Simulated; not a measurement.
## Straining SiO2 (Ama2): density functionals against G0W0

Wanted: gap changes of SiO2 (Ama2) under several strains (per length; ions relaxed at each).

Main program and level: unnamed code; a semilocal functional, HSE06 and G0W0, plane waves, PAW.

### 1. Set-up

The structure is orthorhombic, space group Ama2 (No. 40). Conventional cell: a = 8.277 Å, b = 8.809 Å, c = 4.962 Å, α = 90.00°, β = 90.00°, γ = 90.00°. Si has 4 O at 1.61 Å nearest. O has 2 Si at 1.61 Å nearest. Nearest to O lie 2 Si at 1.61 Å. Nearest to O lie 2 Si at 1.61 Å. Farther neighbours and most contacts between anions are not listed.

The start is the Materials Project's (PBE, PBE+U or r2SCAN) relaxed structure.

### 2. Unstrained: relaxing the ions

Gaps follow bond lengths, so the structure is brought to rest first.

This step: DFT, LDA, plane waves, PAW; PAW set soft_1.

input.yaml reads:

```yaml
crystal:
  lattice:
    - [8.27706003, 0.0, 0.0]
    - [0.0, 4.40433797, 2.4810154021]
    - [0.0, -4.40433797, 2.4810154021]
  atoms:
    - { symbol: Si, position: [0.93732906, 0.66867348, 0.34023657] }
    - { symbol: Si, position: [0.43732906, 0.34023657, 0.66867348] }
    - { symbol: Si, position: [0.56267094, 0.66867348, 0.34023657] }
    - { symbol: Si, position: [0.06267094, 0.34023657, 0.66867348] }
    - { symbol: O, position: [0.0, 0.60341678, 0.60341678] }
    - { symbol: O, position: [0.54331973, 0.03192788, 0.46532553] }
    - { symbol: O, position: [0.25, 0.26123199, 0.57361252] }
    - { symbol: O, position: [0.45668027, 0.46532553, 0.03192788] }
    - { symbol: O, position: [0.75, 0.57361252, 0.26123199] }
    - { symbol: O, position: [0.04331973, 0.46532553, 0.03192788] }
    - { symbol: O, position: [0.5, 0.60341678, 0.60341678] }
    - { symbol: O, position: [0.95668027, 0.03192788, 0.46532553] }
kpoints:
  mp_grid: { grid: [4, 6, 6] }
hamiltonian:
  xc: lda
  pseudopotentials: { kind: paw, paw: { folder: soft_1 }, xc_functional: pbe }
scf:
  occupations: { method: fermi_dirac, width: 0.02 }
relax:
  f_tol: 0.01
```

Command:

```sh
$ dft run input.yaml --threads 2 --pin off --max-ram 92160MiB --backend cuda --events-out ev --progress --plain --runs-dir out --devices 1 --max-vram 13GiB
```

Numbers of over 12 decimals in the logs are rounded to 6 here.

The log of the run:

```text
GPUs: using 1 of 1 available (devices: 1).
Engine: dft, x86_64-unknown-linux-gnu
Pseudopotentials: kind: paw
Pseudopotential: Si, paw, valence charge 4, recommended cutoff 420 eV (normal), soft_1/Si.paw
Pseudopotential: O, paw, valence charge 6, recommended cutoff 420 eV (normal), soft_1/O.paw
Functional definition: SPW92
  exchange = slater_x
  correlation = pw_c
device memory: the entry about to start is reckoned to put 2.3 GiB on a device that reports 46.9 GiB free (of which the cap on the GPU budget leaves the run 13.0 GiB)
GPU FFT provider: cuFFT
GPU libraries: cuBLAS 13.8.2, cuFFT 12.4.0, cuSOLVER 12.3.4
Crystal: 12 atoms, lattice volume = 180.891 Å³
Basis set: ecut = 420 eV, 3541 PW (Γ)
Bands: 44, of which v1, the nominal top of the filled ones, is band 32 counted from 1 (31 counted from 0)
Symmetry: 4 space group operations
Space group: Ama2 (ITA 40), of the structure as read, at distance tolerance 5.7e-5 Å
k-points: 39 of 144 (time reversal used)
Non-local potential: Si, projectors of the file, l = 0: 2, l = 1: 2, l = 2: 1
Non-local potential: O, projectors of the file, l = 0: 2, l = 1: 2, l = 2: 1
PAW form: soft (Blöchl's): semilocal exchange-correlation on the pseudo side does not see the compensation charge
PAW frozen core: Si, regenerated for the run's functional, and the local potential with it (the file was generated under x = pbe(κ = 0.804, μ = 0.219515), c = pbe(β = 0.066725))
PAW frozen core: O, regenerated for the run's functional, and the local potential with it (the file was generated under x = pbe(κ = 0.804, μ = 0.219515), c = pbe(β = 0.066725))
PAW one-centre angular grid: Si, 110 points (default); XC on 64 Gauss nodes
PAW one-centre angular grid: O, 110 points (default); XC on 64 Gauss nodes
Initial density: superposition of atomic densities (chi_scale 0.1, normalization cell, long waves kept (reshape's long-wave potential 0.01 eV rms))
Initial wavefunctions: pseudopotential atomic-orbital guess
GPU buffer pool allocated for 77760 grid points (all kernels)
GPU transforms: local potential and band sums: pruned to the plane-wave sphere, on 60×36×36
Functional: x = slater, c = lda
SCF iter   1: F=—  HF=-6897.385814 eV  |F-HF|=—  |Δ(HF+E_count)|=         —  Δρ=1.16e-1  dr2=2.20e1  ethr=3.10e-3  ⟨swp⟩=7.3  Hψ=8513  notcnv=0  defer=26
preconditioner: auto → Resta (q_TF=auto, 2.294 Å⁻¹)  ε∞=2.5  [insulator: Δε(μ)=7.289 eV  Ē_g=17.815 eV  σ=0.020 eV  W_gap=1.00  n_scr=36 (ndim 8)  ℏωp=22.1 eV  f_vac=0.151  D(μ)=0.00/eV (n_scr^D=0)  ε∞_Penn≈2.5]
SCF iter   2: F=—  HF=-6891.125400 eV  |F-HF|=—  |Δ(HF+E_count)|=    6.26e0  Δρ=4.08e-2  dr2=1.22e0  ethr=3.10e-3  ⟨swp⟩=4.8  Hψ=4895  notcnv=0  defer=192
[...]
SCF 1 converged in 8 iterations: F = -6890.774018 eV  dr2 = 1.70e-7
[...]
relax step   1: F+E_penalty+E_count = -6890.77401848 eV  Δ(F+E_penalty+E_count) = +0.000e0 eV  max|allowed force component| = 9.351e-2 eV/Å  Δτ_max = 0.0000 Å  (8 SCF iters, dr2 threshold 2.50e-6 eV, accepted)
[...]
relax step   2: F+E_penalty+E_count = -6890.77543208 eV  Δ(F+E_penalty+E_count) = -1.414e-3 eV  max|allowed force component| = 8.024e-2 eV/Å  Δτ_max = 0.0027 Å  (4 SCF iters, dr2 threshold 5.46e-7 eV, accepted)
[...]
relax step   5: F+E_penalty+E_count = -6890.77878435 eV  Δ(F+E_penalty+E_count) = -2.358e-7 eV  max|allowed force component| = 1.546e-3 eV/Å  Δτ_max = 0.0000 Å  (4 SCF iters, accepted)
SCF converged after 4 iterations
Free energy (F): -6890.778784 eV
Harris-Foulkes:  -6890.778784 eV  (|F-HF|=3.00e-9)
Internal energy: -6890.778784 eV  (E = F + TS)
E sigma→0 (E₀):  -6890.778784 eV
Fermi energy:    3.295205 eV
--- Per-component energies (eV) ---
  E_band       = -401.995798
  E_kinetic    = 1548.049242
  E_local      = -4746.752685  (includes V_loc(G=0)·N_el)
  E_nonlocal   = 529.557805
  E_hartree    = 1782.629003
  E_xc         = -790.083947
  E_vxc        = -920.428970  (∫ρ·V_xc dr)
  E_paw        = -3165.396245  (= ΣΔE_a)
  E_vpaw       = -377.686627  (= ΣTr[D̂ρ^β])
  E_aug_tail   = 0.006852  (compensation charges beyond the density's cutoff)
  E_ewald      = -2049.901504
  E_core_change = 1.112695  (= ΣΔE_core)
  E_smearing   = -0.000000  (= −TS)
  E_closure    = -0.000000  (closes the sum)
  Σ components = -6890.778784   (vs F -6890.778784, Δ=0.00e0)
--- Forces (eV/Å), atoms counted from 1 ---
  atom   1  Si     0.00154556     0.00045697    -0.00138939
  atom   2  Si     0.00154556    -0.00045697    -0.00138939
  atom   3  Si    -0.00154556     0.00045697    -0.00138939
  atom   4  Si    -0.00154556    -0.00045697    -0.00138939
  atom   5  O      0.00000000     0.00000000     0.00148384
  atom   6  O      0.00019523     0.00039540     0.00080146
  atom   7  O      0.00000000     0.00083668    -0.00029443
  atom   8  O     -0.00019523    -0.00039540     0.00080146
  atom   9  O      0.00000000    -0.00083668    -0.00029443
  atom  10  O      0.00019523    -0.00039540     0.00080146
  atom  11  O      0.00000000     0.00000000     0.00148384
  atom  12  O     -0.00019523     0.00039540     0.00080146
  max |Σ_I F_I| component: 2.71e-5 eV/Å
--- Relaxed structure (5 steps of the walk, 5 accepted, 0 SCFs on fresh bases) ---
  F+E_penalty+E_count = -6890.77878435 eV   max|allowed force component| = 1.546e-3 eV/Å
  atoms:
    - { symbol: Si, position: [0.937298, 0.668879, 0.340150] }
    - { symbol: Si, position: [0.437298, 0.340150, 0.668879] }
    - { symbol: Si, position: [0.562702, 0.668879, 0.340150] }
    - { symbol: Si, position: [0.062702, 0.340150, 0.668879] }
    - { symbol: O, position: [0, 0.600028, 0.600028] }
    - { symbol: O, position: [0.542111, 0.031311, 0.466456] }
    - { symbol: O, position: [0.25, 0.262891, 0.577463] }
    - { symbol: O, position: [0.457889, 0.466456, 0.031311] }
    - { symbol: O, position: [0.750000, 0.577463, 0.262891] }
    - { symbol: O, position: [0.042111, 0.466456, 0.031311] }
    - { symbol: O, position: [0.5, 0.600028, 0.600028] }
    - { symbol: O, position: [0.957889, 0.031311, 0.466456] }
```

Run time: 16 s. Hardware: 1 × NVIDIA H100 80GB HBM3 (shared by 6 runs) with 2 threads of AMD EPYC 7R13 (Zen 3), shared host; peak memory 0.96 GiB.

Relaxation path:

```csv
step,energy less that of the first step (eV),largest force component (eV/Å)
1,0.0000,0.0935
2,-0.0014,0.0802
3,-0.0032,0.1737
4,-0.0048,0.0015
5,-0.0048,0.0015
```

The run keeps the 4 symmetry operations that it works with, so distortions that break them were not tested.

The atoms that moved most (Å):

```csv
atom,dx,dy,dz,length
O5,0.000,0.000,-0.017,0.017
O11,0.000,0.000,-0.017,0.017
O9,0.000,0.010,0.014,0.017
O7,0.000,-0.010,0.014,0.017
O8,0.010,0.008,0.001,0.013
O6,-0.010,-0.008,0.001,0.013
O10,-0.010,0.008,0.001,0.013
O12,0.010,-0.008,0.001,0.013
```

Final coordinates:

```cif
data_structure
_symmetry_space_group_name_H-M 'P 1'
_symmetry_Int_Tables_number 1
_cell_length_a 8.2771
_cell_length_b 5.0551
_cell_length_c 5.0551
_cell_angle_alpha 121.214
_cell_angle_beta 90.000
_cell_angle_gamma 90.000
_cell_volume 180.89
loop_
_atom_site_label
_atom_site_type_symbol
_atom_site_fract_x
_atom_site_fract_y
_atom_site_fract_z
_atom_site_occupancy
Si1 Si 0.93730 0.66888 0.34015 1
Si2 Si 0.43730 0.34015 0.66888 1
Si3 Si 0.56270 0.66888 0.34015 1
Si4 Si 0.06270 0.34015 0.66888 1
O5 O 0.00000 0.60003 0.60003 1
O6 O 0.54211 0.03131 0.46646 1
O7 O 0.25000 0.26289 0.57746 1
O8 O 0.45789 0.46646 0.03131 1
O9 O 0.75000 0.57746 0.26289 1
O10 O 0.04211 0.46646 0.03131 1
O11 O 0.50000 0.60003 0.60003 1
O12 O 0.95789 0.03131 0.46646 1
```

### 3. Unstrained: LDA

input.yaml reads:

```yaml
crystal:
  lattice:
    - [8.27706003, 0.0, 0.0]
    - [0.0, 4.40433797, 2.4810154021]
    - [0.0, -4.40433797, 2.4810154021]
  atoms:
    - { symbol: Si, position: [0.9372981191, 0.6688794537, 0.3401499154] }
    - { symbol: Si, position: [0.4372981191, 0.3401499154, 0.6688794537] }
    - { symbol: Si, position: [0.5627018809, 0.6688794537, 0.3401499154] }
    - { symbol: Si, position: [0.0627018809, 0.3401499154, 0.6688794537] }
    - { symbol: O, position: [0.0, 0.6000282187, 0.6000282187] }
    - { symbol: O, position: [0.5421111795, 0.031311149, 0.4664563322] }
    - { symbol: O, position: [0.25, 0.2628914502, 0.5774634015] }
    - { symbol: O, position: [0.4578888205, 0.4664563322, 0.031311149] }
    - { symbol: O, position: [0.75, 0.5774634015, 0.2628914502] }
    - { symbol: O, position: [0.0421111795, 0.4664563322, 0.031311149] }
    - { symbol: O, position: [0.5, 0.6000282187, 0.6000282187] }
    - { symbol: O, position: [0.9578888205, 0.031311149, 0.4664563322] }
kpoints:
  mp_grid: { grid: [4, 6, 6] }
  band_path:
    path:
      - [0.0, 0.0, 0.0]
      - [0.0, -0.5, 0.5]
      - [0.0, -0.67066996, 0.32933004]
      - [0.0, -0.32933004, -0.32933004]
      - [0.5, 0.0, 0.0]
      - [0.5, -0.32933004, -0.32933004]
      - [0.5, -0.67066996, 0.32933004]
      - [0.5, -0.5, 0.5]
    npoints: 1
hamiltonian:
  xc: lda
  pseudopotentials: { kind: paw, paw: { folder: soft_1 }, xc_functional: pbe }
scf:
  occupations: { method: fermi_dirac, width: 0.02 }
  n_extra_bands: 8
output:
  eigenvalues: true
  forces: true
  stress: true
```

The log of the run:

```text
[...]
GPUs: using 1 of 1 available (devices: 1).
[...]
GPU FFT provider: cuFFT
GPU libraries: cuBLAS 13.8.2, cuFFT 12.4.0, cuSOLVER 12.3.4
Crystal: 12 atoms, lattice volume = 180.891 Å³
Basis set: ecut = 420 eV, 3541 PW (Γ)
Bands: 40, of which v1, the nominal top of the filled ones, is band 32 counted from 1 (31 counted from 0)
Symmetry: 4 space group operations
[...]
k-points: 39 of 144 (time reversal used)
[...]
GPU buffer pool allocated for 77760 grid points (all kernels)
[...]
SCF iter   1: F=—  HF=-6897.510992 eV  |F-HF|=—  |Δ(HF+E_count)|=         —  Δρ=1.17e-1  dr2=2.23e1  ethr=3.10e-3  ⟨swp⟩=8.9  Hψ=8072  notcnv=0
[...]
SCF iter   9: F=-6890.778784 eV  HF=-6890.778784 eV  |F-HF|=1.15e-8  |Δ(HF+E_count)|=   1.01e-6  Δρ=3.60e-6  dr2=2.08e-8  ethr=1.56e-10  ⟨swp⟩=15.7  Hψ=9919  notcnv=0
SCF 1 converged in 9 iterations: F = -6890.778784 eV  dr2 = 2.08e-8
[...]
NSCF: frozen V_eff on 8 k-points
SCF converged after 9 iterations
Free energy (F): -6890.778784 eV
[...]
Internal energy: -6890.778784 eV  (E = F + TS)
E sigma→0 (E₀):  -6890.778784 eV
Fermi energy:    3.295159 eV
[...]
--- Forces (eV/Å), atoms counted from 1 ---
  atom   1  Si     0.00158160     0.00042403    -0.00134955
  atom   2  Si     0.00158160    -0.00042403    -0.00134955
  atom   3  Si    -0.00158160     0.00042403    -0.00134955
  atom   4  Si    -0.00158160    -0.00042403    -0.00134955
  atom   5  O      0.00000000     0.00000000     0.00142412
  atom   6  O      0.00021335     0.00037717     0.00078880
  atom   7  O      0.00000000     0.00086493    -0.00029957
  atom   8  O     -0.00021335    -0.00037717     0.00078880
  atom   9  O      0.00000000    -0.00086493    -0.00029957
  atom  10  O      0.00021335    -0.00037717     0.00078880
  atom  11  O      0.00000000     0.00000000     0.00142412
  atom  12  O     -0.00021335     0.00037717     0.00078880
  max |Σ_I F_I| component: 6.08e-6 eV/Å
--- Stress (GPa, compression-positive) ---
       -0.358270       0.000000      -0.000000
        0.000000      -0.431541      -0.000000
       -0.000000      -0.000000       0.030044
  P = ⅓ Tr σ = -0.2533 GPa (-2.533 kbar)
--- Band table (eV; the first three rows and the last of 39) ---
  k-point 0: bands = [... 28 lower, -0.2110, 0.1817, 0.3848, 0.4832, 6.0870, 8.4773, 8.9161, 9.3219, ... 4 higher]
  k-point 1: bands = [... 28 lower, -0.1887, 0.1648, 0.2970, 0.4448, 6.4617, 8.7771, 9.0254, 9.3991, ... 4 higher]
  k-point 2: bands = [... 28 lower, -0.2317, 0.0740, 0.0805, 0.3707, 7.3864, 9.2682, 9.4314, 9.4922, ... 4 higher]
  k-point 38: bands = [... 28 lower, -0.0811, -0.0811, 0.1927, 0.1927, 8.7533, 8.7533, 9.0292, 9.0292, ... 4 higher]
```

The job ended after 8.8 s (1 × NVIDIA H100 80GB HBM3 (shared by 6 runs) with 2 threads; peak memory 0.94 GiB; 12 s of CPU time).

In the SCF lines HF is the Harris–Foulkes energy and dr2 the Hartree energy of the density residual, in eV; the loop may stop once dr2 is under the threshold and the program's other checks hold. Hψ counts applications of the Hamiltonian.

This step gave:

* pressure: -0.2533 GPa
* gap: 5.604 eV
* valence top at: Γ
* conduction bottom at: Γ
* least direct gap: 5.604 eV

The gap is direct, at Γ.

### 4. Unstrained: G0W0

G0W0 replaces the xc potential by the self-energy, built once from these orbitals. Only a window of levels is corrected, while the sums run over the empty bands that the input names. This step takes PAW set soft_1 files.

This step: G0W0 on LDA, plane waves, PAW; PAW set soft_1.

input.yaml, the sections that differ from step 3:

```yaml
kpoints:
  mp_grid: { grid: [2, 4, 4] }
scf:
  occupations: { method: fixed }
gw:
  n_empty_bands: 680
  ecut_chi: 140
  qp_bands: [v4, c4]
  qp_kpoints: band_edges
  screening: { model: contour_deformation }
# crystal, hamiltonian: as in step 3
# output: removed
```

The log of the run:

```text
GPUs: using 1 of 1 available (devices: 1).
[...]
GPU FFT provider: cuFFT
GPU libraries: cuBLAS 13.8.2, cuFFT 12.4.0, cuSOLVER 12.3.4
Crystal: 12 atoms, lattice volume = 180.891 Å³
Basis set: ecut = 420 eV, 3541 PW (Γ)
Bands: 44, of which v1, the nominal top of the filled ones, is band 32 counted from 1 (31 counted from 0)
Symmetry: 4 space group operations
[...]
k-points: 14 of 32 (time reversal used)
[...]
GPU buffer pool allocated for 77760 grid points (all kernels)
[...]
SCF iter   1: F=—  HF=-6897.511218 eV  |F-HF|=—  |Δ(HF+E_count)|=         —  Δρ=1.17e-1  dr2=2.23e1  ethr=3.10e-3  ⟨swp⟩=4.8  Hψ=2487  notcnv=0  defer=123
[...]
SCF iter   9: F=-6890.778450 eV  HF=-6890.778450 eV  |F-HF|=1.50e-8  |Δ(HF+E_count)|=   7.11e-7  Δρ=2.04e-6  dr2=9.01e-9  ethr=1.56e-10  ⟨swp⟩=14.8  Hψ=3257  notcnv=0
SCF 1 converged in 9 iterations: F = -6890.778450 eV  dr2 = 9.01e-9
[...]
G₀W₀ screening: q 1/14
[... further progress lines ...]
[...]
SCF converged after 9 iterations
Free energy (F): -6890.778450 eV
[...]
Internal energy: -6890.778450 eV  (E = F + TS)
E sigma→0 (E₀):  -6890.778450 eV
Fermi energy:    0.483252 eV
[...]
--- Band table (eV; the first three rows and the last of 14) ---
  k-point 0: bands = [... 28 lower, -0.2110, 0.1817, 0.3848, 0.4833, 6.0870, 8.4773, 8.9161, 9.3219, ... 8 higher]
  k-point 1: bands = [... 28 lower, -0.1939, 0.1241, 0.2029, 0.4035, 6.8781, 9.0919, 9.1409, 9.4716, ... 8 higher]
  k-point 2: bands = [... 28 lower, -0.3131, -0.1402, 0.0248, 0.3531, 8.3553, 8.7433, 9.4958, 9.7982, ... 8 higher]
  k-point 13: bands = [... 28 lower, -0.0811, -0.0811, 0.1927, 0.1927, 8.7533, 8.7533, 9.0293, 9.0293, ... 8 higher]
--- G₀W₀: contour deformation, 6 samples at zero and on the imaginary axis and 2 off it, 32 q-points, 680 empty bands' worth ---
  eigenvalues of the whole cell's RPA ε∞ on this k-mesh (on a slab, of 1 + 4πα/V) = 2.1398, 2.1477, 2.1530; static W/v taken at q = 0 is 0.465731
  gw.qp_kpoints: band_edges: 14 of 14 stored k-points solved, in 1 pass; an edge of the gap read off the rows below is read off those points alone
    ik  band        ε_KS         Σx   Σc(E_QP)       V_xc       Z   E_QP_lin       E_QP  E_QP is
     0    29     -0.2110   -26.3283     4.1017   -20.3828  0.8030    -2.0855    -2.0547  root
     0    30      0.1817   -26.3576     4.0336   -20.5366  0.8046    -1.6334    -1.6056  root
     0    31      0.3848   -26.4332     4.0131   -20.6549  0.8054    -1.4068    -1.3802  root
     0    32      0.4833   -26.6428     4.0170   -20.8801  0.8052    -1.2882    -1.2624  root
     0    33      6.0870    -6.0270    -3.0894   -10.5288  0.8764     7.5096     7.4994  root
     0    34      8.4773    -7.9580    -3.7025   -13.5244  0.8587    10.3631    10.3412  root
     0    35      8.9161    -5.1376    -2.9518    -9.5396  0.8724    10.3790    10.3663  root
     0    36      9.3219    -5.7120    -3.7919   -11.3702  0.8636    11.2105    11.1882  root
[...]
13    33      8.7533    -7.3505    -3.5316   -12.6775  0.8603    10.5692    10.5487  root
    13    34      8.7533    -7.3505    -3.5316   -12.6775  0.8603    10.5692    10.5487  root
    13    35      9.0293    -5.8220    -3.0931   -10.4827  0.8677    10.6119    10.5968  root
    13    36      9.0293    -5.8220    -3.0931   -10.4827  0.8677    10.6119    10.5968  root
```

Wall time 65 s (1 × NVIDIA H100 80GB HBM3 (shared by 6 runs) with 2 threads); peak memory 2.8 GiB.

Numbers from this step:

```yaml
bands_summed: 712
rpa_eps_infinity_on_this_mesh_eigenvalues: 2.140, 2.148, 2.153
plane_waves_in_the_screening_matrix: 691
q_points_in_the_mesh: 32
g0w0_gap_on_the_mesh: 8.762 eV
k_of_the_valence_top: 0, 0, 0
k_of_the_conduction_bottom: 0, 0, 0
starting_gap_on_the_mesh: 5.604 eV
z_at_the_valence_top: 0.8052
z_at_the_conduction_bottom: 0.8764
least_direct_g0w0_gap_on_the_computed_points: 8.762 eV
```

The gap on the mesh goes from 5.60 eV to 8.76 eV, a correction of +3.16 eV. Between the two edge states, bare exchange in place of the xc potential would open the gap by 10.26 eV, and correlation takes back 7.11 eV.

(Continued in part 2 of 5.)

[Paths, hosts, dates, memory and timing lines, banners, echoed tables and standing remarks are left out of the program output.]

[Logs are printed without paths, hosts, clocks, repeated set-up lines and the standing remarks that a program may print on its own settings, such as how far it seeks lower states.]

[Runs of the session that timed out or met a known fault of the program may be left out.]

[Cells called generated may have been cut or substituted from an entry of the Crystallography Open Database or the Materials Project.]

[Hosts, paths, dates, database ids (printed as entryN), source tags and the programs' standing remarks are cut or masked in the printed files.]
